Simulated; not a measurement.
**Collinear magnetic orders of K2CoF4**

Aim: find out whether K2CoF4 carries moments, and which collinear order costs least.

Program: an electronic-structure code. Level of theory: PBEsol with U = 2.8 eV on Co d; plane-wave spin-polarised DFT, collinear, default PAW files, self-consistent single point. Results are calculated unless marked as measured.

## 1. Set-up

It takes space group I4/mmm (No. 139, tetragonal). The conventional cell has a = 4.125 Å, b = 4.125 Å, c = 13.218 Å, α = 90.00°, β = 90.00°, γ = 90.00°. Nearest to K lie 9 F at 2.66 to 2.92 Å. Nearest to Co lie 6 F at 2.04 to 2.06 Å. Nearest to F lie 2 Co at 2.06 Å and 4 K at 2.81 Å. Nearest to F lie 1 Co at 2.04 Å and 5 K at 2.66 to 2.92 Å. Farther neighbours and most contacts between anions are not listed.

## 2. Start 1: ferro +

The density is converged from the given moments; the state reached depends on that start.

All moments start parallel, the simplest order.

File input.yaml:

```yaml
crystal:
  lattice:
    - [-2.062613, 2.062613, 6.609029]
    - [2.062613, -2.062613, 6.609029]
    - [2.062613, 2.062613, -6.609029]
  atoms:
    - { symbol: K, position: [0.355244, 0.355244, 0.0] }
    - { symbol: K, position: [0.644756, 0.644756, 0.0] }
    - { symbol: Co, position: [0.0, 0.0, 0.0], spin: 3.0 }
    - { symbol: F, position: [0.0, 0.5, 0.5] }
    - { symbol: F, position: [0.5, 0.0, 0.5] }
    - { symbol: F, position: [0.845836, 0.845836, 0.0] }
    - { symbol: F, position: [0.154164, 0.154164, 0.0] }
magnetization:
  spin_polarized: true
kpoints:
  mp_grid: { grid: [10, 10, 10] }
hamiltonian:
  xc: pbesol
  hubbard:
    sites: [{ species: Co, l: d, u_eff: 2.8 }]
    projectors: ortho-atomic
scf:
  occupations: { method: fermi_dirac, width: 0.02 }
checkpoint:
  write: ground.run
  compress: false
  write_wavefunctions: false
  write_every: 100000
```

Run with:

```
$ dft run input.yaml --threads 4 --pin off --max-ram 8192MiB --backend cpu --events-out ev --progress --plain --runs-dir out
```

Numbers of over 12 decimals in the logs are rounded to 6 here.

The log of the run:

```text
basis.fft_grid_basis auto: the FFT boxes are laid along the combinations [[1, 0, 1], [0, 1, 1], [0, 0, 1]] of the cell's own vectors, 4.125, 4.125 and 7.224 Å long. The dense box has 30×30×50 points. Along the cell's own vectors, as sized, it would have 50×50×50, 2.78 times as many. Of the 16 symmetry operations that the crystal satisfies within crystal.symmetry.tolerance (time reversal apart; of a slab, those that k [...]
Engine: dft, aarch64-unknown-linux-gnu
Pseudopotentials: kind: paw
Pseudopotential: K, paw, valence charge 9, recommended cutoff 420 eV (normal), K.paw
Pseudopotential: Co, paw, valence charge 17, recommended cutoff 420 eV (normal), Co.paw
Pseudopotential: F, paw, valence charge 7, recommended cutoff 420 eV (normal), F.paw
Functional definition: PBEsol
  exchange = pbesol_x
  correlation = pbesol_c
Crystal: 7 atoms, lattice volume = 112.469 Å³
Basis set: ecut = 420 eV, 2187 PW (Γ), FFT grids on a1+a3, a2+a3, a3
Bands: 40, of which v1, the nominal top of the filled ones, is band 32 counted from 1 (31 counted from 0)
Symmetry: 16 space group operations
Space group: I4/mmm (ITA 139), of the structure as read, at distance tolerance 4.8e-5 Å
Magnetic group: BNS 139.531 (UNI 1191), of the structure as read, at distance tolerance 4.8e-5 Å
k-points: 102 of 1000
Non-local potential: K, projectors of the file, l = 0: 3, l = 1: 2, l = 2: 2
Non-local potential: Co, projectors of the file, l = 0: 3, l = 1: 2, l = 2: 3, l = 3: 1
Non-local potential: F, projectors of the file, l = 0: 2, l = 1: 2, l = 2: 1
PAW form: soft (Blöchl's): semilocal exchange-correlation on the pseudo side does not see the compensation charge
PAW frozen core: K, regenerated for the run's functional, and the local potential with it (the file was generated under x = pbe(κ = 0.804, μ = 0.219515), c = pbe(β = 0.066725))
PAW frozen core: Co, regenerated for the run's functional, and the local potential with it (the file was generated under x = pbe(κ = 0.804, μ = 0.219515), c = pbe(β = 0.066725))
PAW frozen core: F, regenerated for the run's functional, and the local potential with it (the file was generated under x = pbe(κ = 0.804, μ = 0.219515), c = pbe(β = 0.066725))
PAW one-centre angular grid: K, 110 points (default); XC on 64 Gauss nodes
PAW one-centre angular grid: Co, 590 points (default); XC on 64 Gauss nodes
PAW one-centre angular grid: F, 110 points (default); XC on 64 Gauss nodes
Initial density: superposition of atomic densities (chi_scale 0.1, normalization cell, long waves kept (reshape's long-wave potential 0.15 eV rms))
Starting moments: Σ|m| = 3 μB on 1 of 7 sites
Initial wavefunctions: pseudopotential atomic-orbital guess
Functional: x = pbesol(κ = 0.804, μ = 0.123457), c = pbesol(β = 0.046)
SCF iter   1: F=—  HF=-11354.539430 eV  |F-HF|=—  |Δ(HF+E_count)|=         —  Δρ=3.30e-1 (↑1.37e-1 ↓3.30e-1)  dr2=1.82e2  dr2_m=1.42e1  M=0.845 μB ∫|m|=0.863 μB  β_m=0.30  ethr=3.10e-3  ⟨swp⟩=8.5  Hψ=36735  notcnv=0
preconditioner: auto → Kerker (q_TF=auto, 2.477 Å⁻¹)  [metal: Δε(μ)=0.001 eV  Ē_g=13.922 eV  σ=0.020 eV  W_gap=0.02  n_scr=32 (ndim 8)  ℏωp=25.0 eV  f_vac=0.066  D(μ)=12.28/eV (n_scr^D=164)]
spin=Collinear: Kerker preconditioning applied to the charge; magnetization (m = ρ↑ − ρ↓) channel mixes plain (no charge-response kernel on spin).
SCF iter   2: F=—  HF=-11331.814876 eV  |F-HF|=—  |Δ(HF+E_count)|=    2.27e1  Δρ=8.67e-2 (↑3.53e-2 ↓8.67e-2)  dr2=6.37e0  dr2_m=1.47e0  M=3.000 μB ∫|m|=3.005 μB  β_m=1.00  ethr=3.10e-3  ⟨swp⟩=4.1  Hψ=23305  notcnv=0  defer=483
SCF iter   3: F=—  HF=-11330.314699 eV  |F-HF|=—  |Δ(HF+E_count)|=    1.50e0  Δρ=2.98e-2 (↑2.61e-2 ↓2.98e-2)  dr2=2.47e0  dr2_m=1.71e-2  M=3.000 μB ∫|m|=3.016 μB  β_m=1.00  ethr=3.10e-3  ⟨swp⟩=2.6  Hψ=17455  notcnv=0  defer=633
SCF iter   4: F=—  HF=-11330.401276 eV  |F-HF|=—  |Δ(HF+E_count)|=   8.66e-2  Δρ=1.21e-2 (↑1.21e-2 ↓1.15e-2)  dr2=7.28e-1  dr2_m=9.51e-3  M=3.000 μB ∫|m|=3.017 μB  β_m=0.30  ethr=3.10e-3  ⟨swp⟩=3.1  Hψ=17849  notcnv=0  defer=640
Mixer restart at iter 4: flushing history
spin-set hold released at iteration 4 (site moments contracting): the magnetisation degrees of freedom join the quasi-Newton model from the next iteration; the mixer history was flushed
SCF iter   5: F=—  HF=-11330.509606 eV  |F-HF|=—  |Δ(HF+E_count)|=   1.08e-1  Δρ=1.23e-2 (↑6.83e-3 ↓1.23e-2)  dr2=4.55e-1  dr2_m=2.69e-2  M=3.000 μB ∫|m|=3.024 μB  β_m=0.60  ethr=1.15e-3  ⟨swp⟩=2.0  Hψ=13327  notcnv=0  defer=633
SCF iter   6: F=—  HF=-11330.757625 eV  |F-HF|=—  |Δ(HF+E_count)|=   2.48e-1  Δρ=5.61e-3 (↑4.21e-3 ↓5.61e-3)  dr2=2.25e-1  dr2_m=3.43e-3  M=3.000 μB ∫|m|=3.027 μB  β_m=0.80  ethr=7.22e-4  ⟨swp⟩=2.4  Hψ=10808  notcnv=0  defer=612
SCF iter   7: F=—  HF=-11330.737907 eV  |F-HF|=—  |Δ(HF+E_count)|=   1.97e-2  Δρ=2.20e-3 (↑2.16e-3 ↓2.20e-3)  dr2=5.64e-2  dr2_m=8.20e-5  M=3.000 μB ∫|m|=3.027 μB  β_m=0.90  ethr=3.58e-4  ⟨swp⟩=3.9  Hψ=16146  notcnv=0  defer=598
SCF iter   8: F=—  HF=-11330.728057 eV  |F-HF|=—  |Δ(HF+E_count)|=   9.85e-3  Δρ=1.91e-3 (↑1.12e-3 ↓1.91e-3)  dr2=1.48e-2  dr2_m=3.83e-4  M=3.000 μB ∫|m|=3.025 μB  β_m=0.95  ethr=8.96e-5  ⟨swp⟩=3.9  Hψ=14726  notcnv=0  defer=583
SCF iter   9: F=—  HF=-11330.725446 eV  |F-HF|=—  |Δ(HF+E_count)|=   2.61e-3  Δρ=1.24e-3 (↑1.24e-3 ↓1.21e-3)  dr2=5.89e-3  dr2_m=2.95e-5  M=3.000 μB ∫|m|=3.026 μB  β_m=0.83  ethr=2.35e-5  ⟨swp⟩=3.3  Hψ=15539  notcnv=0  defer=570
[...]
SCF 1 converged in 17 iterations: F = -11330.723733 eV  dr2 = 1.04e-8
  greatest PAW one-centre occupation: 1.004 electrons in one spin orbital (limit 2), on the Co atom at site 2 (counted from 0), in its partial waves of l = 1
Symmetry: 4 space group operations
k-points: 282 of 1000
Initial density: read from a saved state, or passed on in memory by an earlier SCF of this step, an earlier step, the calling program or the single point that the run made first
Starting moments: Σ|m| = 3 μB on 1 of 7 sites; this step starts from the density that it was given
[...]
preconditioner: auto → Resta (q_TF=auto, 2.477 Å⁻¹)  ε∞=3.7  [insulator: Δε(μ)=2.064 eV  Ē_g=15.126 eV  σ=0.020 eV  W_gap=1.00  n_scr=32 (ndim 8)  ℏωp=25.0 eV  f_vac=0.151  D(μ)=0.00/eV (n_scr^D=0)  ε∞_Penn≈3.7]
spin=Collinear: Resta preconditioning applied to the charge; magnetization (m = ρ↑ − ρ↓) channel mixes plain (no charge-response kernel on spin).
[...]
SCF iter   6: F=—  HF=-11331.358712 eV  |F-HF|=—  |Δ(HF+E_count)|=   6.18e-5  Δρ=1.03e-5 (↑9.14e-6 ↓1.03e-5)  dr2=2.74e-7  dr2_m=1.67e-8  M=3.000 μB ∫|m|=3.029 μB  ethr=3.96e-9  ⟨swp⟩=1.0  Hψ=65534  notcnv=0
SCF iter   7: F=-11331.358712 eV  HF=-11331.358712 eV  |F-HF|=4.83e-9  |Δ(HF+E_count)|=   2.44e-7  Δρ=1.80e-6 (↑1.80e-6 ↓1.18e-6)  dr2=5.68e-9  dr2_m=3.01e-10  M=3.000 μB ∫|m|=3.029 μB  ethr=1.59e-10  ⟨swp⟩=1.0  Hψ=65192  notcnv=0
SCF iter   8: F=-11331.358712 eV  HF=-11331.358712 eV  |F-HF|=4.81e-9  |Δ(HF+E_count)|=  1.46e-11  Δρ=1.79e-6 (↑1.79e-6 ↓1.17e-6)  dr2=5.67e-9  dr2_m=3.03e-10  M=3.000 μB ∫|m|=3.029 μB  ethr=9.02e-12  ⟨swp⟩=1.0  Hψ=81552  notcnv=0
SCF 2 converged in 8 iterations: F = -11331.358712 eV  dr2 = 5.67e-9
iter 1 solved again at ethr=1.36e-7 eV; its pass at ethr=3.10e-3 eV (dr2=8.55e-5 eV) is discarded
SCF iter   1: F=—  HF=-11331.358712 eV  |F-HF|=—  |Δ(HF+E_count)|=         —  Δρ=1.84e-6 (↑1.84e-6 ↓1.27e-6)  dr2=6.23e-9  dr2_m=3.36e-10  M=3.000 μB ∫|m|=3.029 μB  β_m=0.30  ethr=1.36e-7  ⟨swp⟩=3.0  Hψ=165707  notcnv=0
eigensolver tolerance schedule: the retry pair's looser diagonalisation over-reported the residual by 13726.59 of it (diagonalisation noise at 1.51 of the residual, at the tolerance the schedule requests for it); recorded, not acted on — ethr = c·dr2/N_el stays at c = 1.0e-1
preconditioner: auto → Resta (q_TF=auto, 2.477 Å⁻¹)  ε∞=3.7  [insulator: Δε(μ)=2.448 eV  Ē_g=15.144 eV  σ=0.020 eV  W_gap=1.00  n_scr=32 (ndim 8)  ℏωp=25.0 eV  f_vac=0.151  D(μ)=0.00/eV (n_scr^D=0)  ε∞_Penn≈3.7]
spin=Collinear: Resta preconditioning applied to the charge; magnetization (m = ρ↑ − ρ↓) channel mixes plain (no charge-response kernel on spin).
SCF iter   2: F=-11331.358712 eV  HF=-11331.358712 eV  |F-HF|=1.11e-9  |Δ(HF+E_count)|=   2.76e-8  Δρ=9.55e-7 (↑9.55e-7 ↓6.20e-7)  dr2=1.72e-9  dr2_m=2.18e-10  M=3.000 μB ∫|m|=3.029 μB  ethr=9.89e-12  ⟨swp⟩=6.1  Hψ=75802  notcnv=0
SCF 3 converged in 2 iterations: F = -11331.358712 eV  dr2 = 1.72e-9
Initial wavefunctions: those read from a saved state, or passed on in memory by an earlier step or the calling program
iter 1 solved again at ethr=2.75e-12 eV; its pass at ethr=1.59e-6 eV (dr2=1.73e-9 eV) is discarded
SCF iter   1: F=—  HF=-11331.358712 eV  |F-HF|=—  |Δ(HF+E_count)|=         —  Δρ=9.57e-7 (↑9.57e-7 ↓6.23e-7)  dr2=1.73e-9  dr2_m=2.18e-10  M=3.000 μB ∫|m|=3.029 μB  ethr=2.75e-12  ⟨swp⟩=1.0  Hψ=112690  notcnv=0
spin=Collinear: Resta preconditioning applied to the charge; magnetization (m = ρ↑ − ρ↓) channel mixes plain (no charge-response kernel on spin).
SCF iter   2: F=—  HF=-11331.358712 eV  |F-HF|=—  |Δ(HF+E_count)|=   4.80e-8  Δρ=1.69e-5 (↑9.60e-6 ↓1.69e-5)  dr2=5.21e-7  dr2_m=4.82e-8  M=3.000 μB ∫|m|=3.029 μB  ethr=1.59e-6  ⟨swp⟩=1.0  Hψ=73102  notcnv=0
SCF iter   3: F=-11331.358712 eV  HF=-11331.358712 eV  |F-HF|=1.02e-9  |Δ(HF+E_count)|=   4.71e-8  Δρ=9.03e-7 (↑7.30e-7 ↓9.03e-7)  dr2=1.24e-9  dr2_m=1.62e-10  M=3.000 μB ∫|m|=3.029 μB  ethr=1.59e-10  ⟨swp⟩=1.0  Hψ=47376  notcnv=0
an SCF along what the orbitals of the run's state read of its open shells (or to have them read: on a GPU, or by another smearing), with 12 of the crystal's symmetry operations given up (282 k-points in place of 102), reached no lower state that the run goes on to. This is no proof of a minimum
SCF converged after 2 iterations
Stability not told: the SCF's own minimisation came to no verdict on its close; the lowest value that the minimisation read is 3.4e-2 (residual 5.0e-4): no lower mode is shown, and none is ruled out
Magnetization: 3.0000 μB (33.0000 up, 30.0000 down)
Absolute magnetization: 3.0271 μB (∫|ρ↑−ρ↓|, with the PAW one-centre terms)
Spin contamination: 0.0031 ħ² per cell (⟨S²⟩ above its minimum at these occupations)
Per-site moments (μB) at R_I (Å): [(0.000320907, 1.096378), (0.000320907, 1.096378), (2.596592, 0.840571), (0.059093, 0.850828), (0.059093, 0.850828), (0.040353, 0.840571), (0.040353, 0.840571)]
Free energy (F): -11331.358712 eV
Harris-Foulkes:  -11331.358712 eV  (|F-HF|=1.11e-9)
Internal energy: -11331.358712 eV  (E = F + TS)
E sigma→0 (E₀):  -11331.358712 eV
Fermi energy:    5.606330 eV
--- Per-component energies (eV) ---
  E_band       = -782.593219
  E_kinetic    = 1771.303230
  E_local      = -8732.535545  (includes V_loc(G=0)·N_el)
  E_nonlocal   = 791.617196
  E_hartree    = 3570.211728
  E_xc         = -734.841516
  E_vxc        = -931.567348  (∫ρ·V_xc dr)
  E_hubbard    = 0.362363  (on-site DFT+U / exact-exchange correction)
  E_vhub       = -9.431102  (the Hubbard potential's part of the band-sum identity)
  E_paw        = -3784.148415  (= ΣΔE_a)
  E_vpaw       = -812.413419  (= ΣTr[D̂ρ^β])
  E_aug_tail   = 0.008313  (compensation charges beyond the density's cutoff)
  E_ewald      = -4213.910025
  E_core_change = 0.573960  (= ΣΔE_core)
  E_smearing   = -0.000000  (= −TS)
  E_closure    = -0.000000  (closes the sum)
  Σ components = -11331.358712   (vs F -11331.358712, Δ=0.00e0)
--- Band table (eV; the first three rows and the last of 564) ---
  k-point 0 ↑: bands = [... 28 lower, 1.7839, 1.8176, 2.2324, 2.6093, 2.6540, 7.9110, 11.2648, 11.4823, ... 4 higher]
  k-point 1 ↑: bands = [... 28 lower, 1.7809, 1.9801, 2.2707, 2.6124, 2.8571, 8.2339, 11.3590, 11.5374, ... 4 higher]
  k-point 2 ↑: bands = [... 28 lower, 1.9325, 2.4332, 2.6141, 2.6950, 3.2100, 9.0726, 11.5067, 11.6285, ... 4 higher]
  k-point 281 ↓: bands = [... 28 lower, 3.5398, 3.9225, 6.8540, 7.4035, 7.5306, 9.2957, 9.6702, 11.0683, ... 4 higher]
Occupation matrices written to <dir>
```

Run time: 13 min. Hardware: 4 threads of Arm Neoverse N1, shared host; peak memory 5.7 GiB.

Site moment by atom:

```
atom  site moment (μB)
  K1              0.00
  K2              0.00
 Co3              2.60
  F4              0.06
  F5              0.06
  F6              0.04
  F7              0.04
```

The run ends ferromagnetic, with moments up to 2.60 μB.

## 3. Run 2 (antiferro q=(0,0,1/2) +−)

Wavevectors q are in fractions of the reciprocal vectors of the first cell as typed.

Now an order with opposed moments, at the same cutoff and smearing.

The shells start from the occupation matrices of the lowest run so far, in the hope that the orders share one orbital state.

This order needs a doubled cell of 14 atoms.

File input.yaml:

```yaml
crystal:
  lattice:
    - [-2.062613, 2.062613, 6.609029]
    - [2.062613, -2.062613, 6.609029]
    - [4.125226, 4.125226, -13.218058]
  atoms:
    - { symbol: K, position: [0.355244, 0.355244, 0.0] }
    - { symbol: K, position: [0.355244, 0.355244, 0.5] }
    - { symbol: K, position: [0.644756, 0.644756, 0.0] }
    - { symbol: K, position: [0.644756, 0.644756, 0.5] }
    - { symbol: Co, position: [0.0, 0.0, 0.0], spin: 3.0 }
    - { symbol: Co, position: [0.0, 0.0, 0.5], spin: -3.0 }
    - { symbol: F, position: [0.0, 0.5, 0.25] }
    - { symbol: F, position: [0.0, 0.5, 0.75] }
    - { symbol: F, position: [0.5, 0.0, 0.25] }
    - { symbol: F, position: [0.5, 0.0, 0.75] }
    - { symbol: F, position: [0.845836, 0.845836, 0.0] }
    - { symbol: F, position: [0.845836, 0.845836, 0.5] }
    - { symbol: F, position: [0.154164, 0.154164, 0.0] }
    - { symbol: F, position: [0.154164, 0.154164, 0.5] }
magnetization:
  spin_polarized: true
kpoints:
  mp_grid: { grid: [10, 10, 5] }
hamiltonian:
  xc: pbesol
  hubbard:
    occupation_matrices:
      a2_more:
        matrix:
          - [0.9971, 0.0, 0.0, 0.0, 0.0]
          - [0.0, 0.998, 0.0, 0.0, 0.0]
          - [0.0, 0.0, 0.998, 0.0, 0.0]
          - [0.0, 0.0, 0.0, 0.9969, 0.0]
          - [0.0, 0.0, 0.0, 0.0, 0.998]
      a2_less:
        matrix:
          - [0.1656, -0.0547, 0.0547, 0.0, 0.1658]
          - [-0.0547, 0.5926, 0.3777, -0.106, -0.2501]
          - [0.0547, 0.3777, 0.5926, -0.106, 0.2501]
          - [0.0, -0.106, -0.106, 0.1247, 0.0]
          - [0.1658, -0.2501, 0.2501, 0.0, 0.7874]
    sites:
      - { site: 4, l: d, u_eff: 2.8, starting_ns: [{ spin: up, occupation_matrix: a2_more }, { spin: down, occupation_matrix: a2_less }] }
      - { site: 5, l: d, u_eff: 2.8, starting_ns: [{ spin: up, occupation_matrix: a2_less }, { spin: down, occupation_matrix: a2_more }] }
    projectors: ortho-atomic
scf:
  occupations: { method: fermi_dirac, width: 0.02 }
  lower_state_search: "off"
checkpoint:
  write: ground.run
  compress: false
  write_wavefunctions: false
  write_every: 100000
output:
  write_density: true
  write_potential: true
  elf: true
  volumetric_format: npy
```

The log of the run:

```text
Warning: crystal.symmetry: narrowed to the stabiliser of the occupation matrices — unitary ops 8 → 4, anti-unitary 8 → 4; lowered by the specified shells (site 4, l: d), (site 5, l: d); largest admitted image defect 8.9e-16, smallest excluded 5.0e-1 — at a splitting's scale: the group the occupation matrices' own texture admits
[...]
Crystal: 14 atoms, lattice volume = 224.938 Å³
Basis set: ecut = 420 eV, 4401 PW (Γ), FFT grids on a1−a2, a2, a1+a2+a3
Bands: 80, of which v1, the nominal top of the filled ones, is band 63 counted from 1 (62 counted from 0)
Symmetry: 4 space group operations
k-points: 156 of 500
[...]
Starting moments: Σ|m| = 6 μB on 2 of 14 sites
[...]
SCF iter   1: F=—  HF=-22707.268686 eV  |F-HF|=—  |Δ(HF+E_count)|=         —  Δρ=2.49e-1 (↑2.49e-1 ↓2.49e-1)  dr2=3.52e2  dr2_m=2.73e1  M=0.000 μB ∫|m|=0.977 μB  β_m=0.30  ethr=3.10e-3  ⟨swp⟩=7.1  Hψ=50836  notcnv=0  defer=614
[...]
SCF iter  20: F=-22662.816749 eV  HF=-22662.816749 eV  |F-HF|=4.91e-8  |Δ(HF+E_count)|=   6.10e-7  Δρ=4.94e-6 (↑4.94e-6 ↓4.94e-6)  dr2=8.29e-8  dr2_m=9.09e-9  M=0.000 μB ∫|m|=5.826 μB  ethr=3.84e-11  ⟨swp⟩=4.2  Hψ=39706  notcnv=0
SCF 1 converged in 20 iterations: F = -22662.816749 eV  dr2 = 8.29e-8
[...]
SCF converged after 20 iterations
Magnetization: 0.0000 μB (63.0000 up, 63.0000 down)
Absolute magnetization: 5.8237 μB (∫|ρ↑−ρ↓|, with the PAW one-centre terms)
[...]
Per-site moments (μB) at R_I (Å): [(0.000571225, 1.096378), (-0.000571225, 1.096378), (0.000571225, 1.096378), (-0.000571225, 1.096378), (2.567590, 0.840571), (-2.567590, 0.840571), (2.35352296260521e-17, 0.850828), (-1.0437470804320249e-17, 0.850828), (-1.470207477275917e-17, 0.850828), (1.807797922646632e-17, 0.850828), (0.037421, 0.840571), (-0.037421, 0.840571), (0.037421, 0.840571), (-0.037421, 0.840571)]
Free energy (F): -22662.816749 eV
[...]
Internal energy: -22662.816749 eV  (E = F + TS)
E sigma→0 (E₀):  -22662.816749 eV
Fermi energy:    5.619174 eV
[...]
--- Specified on-site occupations, and those of the state reported ---
  electrons in the specified blocks: 14.5018 specified, 14.5382 found
  site 4 (l=d) ↓: largest change of an orbital's occupation 0.0275; electrons 2.2629 specified, 2.2832 found; spectral distance 0.0161
  site 5 (l=d) ↑: largest change of an orbital's occupation 0.0275; electrons 2.2629 specified, 2.2832 found; spectral distance 0.0161
[...]
--- Band table (eV; the first three rows and the last of 312) ---
  k-point 0 ↑: bands = [... 59 lower, 2.9233, 3.2628, 4.1132, 4.2034, 7.0554, 7.8492, 8.0829, 8.2420, ... 13 higher]
  k-point 1 ↑: bands = [... 59 lower, 3.0035, 3.3235, 4.1033, 4.1828, 7.0545, 7.9345, 8.1704, 8.3307, ... 13 higher]
  k-point 2 ↑: bands = [... 59 lower, 3.1276, 3.4082, 4.0859, 4.1465, 7.0530, 7.9680, 8.0592, 9.1502, ... 13 higher]
  k-point 155 ↓: bands = [... 59 lower, 3.1224, 3.4689, 4.1054, 4.1345, 7.0759, 7.9853, 8.0571, 9.9862, ... 13 higher]
Occupation matrices written to <dir>
```

It took 3.3 min on 4 threads; peak memory 3.7 GiB.

Site moment by atom:

```
atom  site moment (μB)
  K1              0.00
  K2              0.00
  K3              0.00
  K4              0.00
 Co5              2.57
 Co6             -2.57
  F7              0.00
  F8              0.00
  F9              0.00
 F10              0.00
 F11              0.04
 F12             -0.04
 F13              0.04
 F14             -0.04
```

The run ends antiferromagnetic, with moments up to 2.57 μB, 7.09 meV an atom below the first run in free energy.

(Part 1 of 2 ends here.)

[Logs and program files are shortened in this print: banners, set-up blocks, solver, clock and traceback lines can be left out without a mark of their own.]

[Logs are printed without paths, hosts, clocks, repeated set-up lines and the standing remarks that a program may print on its own settings, such as how far it seeks lower states.]

[Hosts, paths, dates, database ids (printed as entryN), source tags and the programs' standing remarks are cut or masked in the printed files.]

[Where a cell is said to come from a database of computed structures, the database is the Materials Project.]
